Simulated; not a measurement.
# Calculated records

```
BaZrO3 (Pm-3m): phonons and vibrational spectra
1.0
     4.22716    0.00000    0.00000
     0.00000    4.22716    0.00000
     0.00000    0.00000    4.22716
Ba Zr O
1 1 3
Direct
  0.00000 0.00000 0.00000
  0.50000 0.50000 0.50000
  0.00000 0.50000 0.50000
  0.50000 0.00000 0.50000
  0.50000 0.50000 0.00000
# method: DFT PBE, scalar-relativistic, plane waves, PAW
# program: unnamed code
# settings of one run: cutoff 420 eV, 6×6×6 k-mesh, fixed occupations
# cost: 3 runs, 35 s in all on 4 threads of Arm Neoverse V2, shared host (the runs of this entry)
# notes: Spin-orbit coupling is left out, which can matter for the heavy elements here. With the macroscopic field of the longitudinal modes the top of the zone-centre spectrum lies at 662 cm⁻¹, against 472 cm⁻¹ without it. These are harmonic frequencies at zero temperature: anharmonic shifts, linewidths and thermal expansion are left out.
# space group after relaxation (within 0.01 Å): Pm-3m
# volume per atom: 15.1 Å³
# gap on the k-mesh: 3.18 eV
# highest optical mode at the zone centre (no LO-TO term): 472 cm⁻¹
# top of the zone-centre spectrum with the field: 662 cm⁻¹
# lowest optical zone-centre mode: 86.2 cm⁻¹
# mean high-frequency dielectric constant: 4.87
# mean static dielectric constant: 81.1
# largest Born charge (third of the trace): 6.11 e
# imaginary modes at Γ (the only wavevector solved): none
```

[Logs are printed without paths, hosts, clocks, repeated set-up lines and the standing remarks that a program may print on its own settings, such as how far it seeks lower states.]

[Hosts, paths, dates, database ids (printed as entryN), source tags and the programs' standing remarks are cut or masked in the printed files.]
